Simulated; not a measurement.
The system is EuZn2Sb2, space group P-3m1.

Symmetry: P-3m1, No. 164, trigonal system. The conventional cell has a = 4.511 Å, b = 4.511 Å, c = 7.523 Å, α = 90.00°, β = 90.00°, γ = 120.00°. Nearest to Eu lie 6 Sb at 3.29 Å. Nearest to Zn lie 4 Sb at 2.70 to 2.79 Å. Nearest to Sb lie 4 Zn at 2.70 to 2.79 Å and 3 Eu at 3.29 Å. Farther neighbours are not listed.

```
Eu Zn Sb
1.0
     4.51087    0.00000    0.00000
    -4.51087    7.81305    0.00000
     0.00000    0.00000    7.52255
Eu Zn Sb
2 4 4
Direct
  0.00000 0.00000 0.00000
  0.00000 0.50000 0.00000
  0.66667 0.16667 0.36150
  0.66667 0.66667 0.36150
  0.33333 0.33333 0.63850
  0.33333 0.83333 0.63850
  0.66667 0.16667 0.73257
  0.66667 0.66667 0.73257
  0.33333 0.33333 0.26743
  0.33333 0.83333 0.26743
```

Method: LDA with U = 6 eV on Eu f; plane-wave spin-polarised DFT, collinear, default PAW files, self-consistent single point. Settings: cutoff 420 eV, 10×5×6 k-mesh, Fermi-Dirac occupations, smearing width 0.05 eV, search for lower states off, initial order antiferro q=(0,1/2,0) +-, supercell matrix ([1, 0, 0], [0, 2, 0], [0, 0, 1]), start orbitals atoms, starting moments 7 -7 0 0 0 0 0 0 0 0 μB. Functional: LDA with U = 6 eV on Eu f. The cell is a computed entry of a database, at its computed volume; whether it is the phase that this substance takes at low temperature was not checked, so the results belong to this structure alone. The program's own search for lower states was off in the run that this rests on. The 4f shell is half filled, so it carries no orbital moment to first order.

**Question.** Give the site moment at this level of theory.

By Hund's rule a half-filled 4f shell holds seven parallel spins, so Eu carries about 7 μB. Opposed moments of equal size cancel, so the cell has no net moment. Symmetry leaves 3 kinds of site among the 10 atoms, and equivalent atoms carry values of equal size. Of the site moment by atom, the largest in size is 6.93 μB, on Eu1.

Site moment by atom:

```csv
atom,site moment (μB)
Eu1,6.93
Eu2,-6.93
Zn3,0.00
Zn4,0.00
Zn5,0.00
Zn6,0.00
Sb7,0.00
Sb8,0.00
Sb9,0.00
Sb10,0.00
```

Measured cost: 70 s on 4 threads of Arm Neoverse V2, shared host (SCF, LDA+U, spin-polarised, EuZn2Sb2, 10 atoms, k-mesh 10×5×6, cutoff 420 eV).

[Logs and program files are shortened in this print: banners, set-up blocks, solver, clock and traceback lines can be left out without a mark of their own.]

[Logs are printed without paths, hosts, clocks, repeated set-up lines and the standing remarks that a program may print on its own settings, such as how far it seeks lower states.]

[Hosts, paths, dates, database ids (printed as entryN), source tags and the programs' standing remarks are cut or masked in the printed files.]

[Where a cell is said to come from a database of computed structures, the database is the Materials Project.]
